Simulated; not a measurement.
### Polarisability and absorbance of two-dimensional BeVBr2O (model structure)

The cell holds 5 atoms: 2 Br, 1 V, 1 O and 1 Be. Cell: a = 4.447 Å, b = 3.283 Å, c = 18.950 Å, α = 90.0°, β = 90.0°, γ = 90.0°. All Mg replaced by Be in a single layer of MgVBr2O. Vacuum lies along c.

```yaml
method: DFT, PBE+U, plane-wave PAW, default files, scalar-relativistic, independent-particle optical response without local fields (and 2 further levels or steps)
program: unnamed code
settings_of_one_run: response mesh 8×12×1, line width 0.05 eV, cutoff 420 eV, Gaussian occupations, smearing width 0.02 eV, geometry relaxed, collinear spin, starting moments 0 0 2 0 0 μB
cost: 3 runs, 3.3 min in all on 4 threads of Arm Neoverse V2, shared host (the runs of this entry)
notes: The run is spin-polarised, with a total moment of 3.00 μB a cell (absolute 3.11). Values taken over the cell’s volume include its vacuum. The program’s warnings: optics gap not shown off mesh and structure snapped to symmetry. Excitons and phonon-assisted transitions are missing, and so are local fields. The magnetic state comes from one start and need not be the lowest.
gap_on_the_path: 2.38 eV
static_polarisability_along_x: 1.68 Å
onset_0p5_absorbance_or_the_direct_gap_if_higher: 3.68 eV
strongest_absorbance_peak: 7.36 eV
peak_absorbance: 13.8 %
```

At this level (PBE+U, independent particles) the BeVBr2O sheet has a static in-plane polarisability of 1.68 Å and absorbs 0.0 % of green light at normal incidence (E ∥ x). The absorbance passes 0.5 % only at 3.68 eV, 0.98 eV above the least direct gap: the lowest transitions are weak or forbidden for this polarisation, or few states take part.

[Logs are printed without paths, hosts, clocks, repeated set-up lines and the standing remarks that a program may print on its own settings, such as how far it seeks lower states.]

[Hosts, paths, dates, database ids (printed as entryN), source tags and the programs' standing remarks are cut or masked in the printed files.]
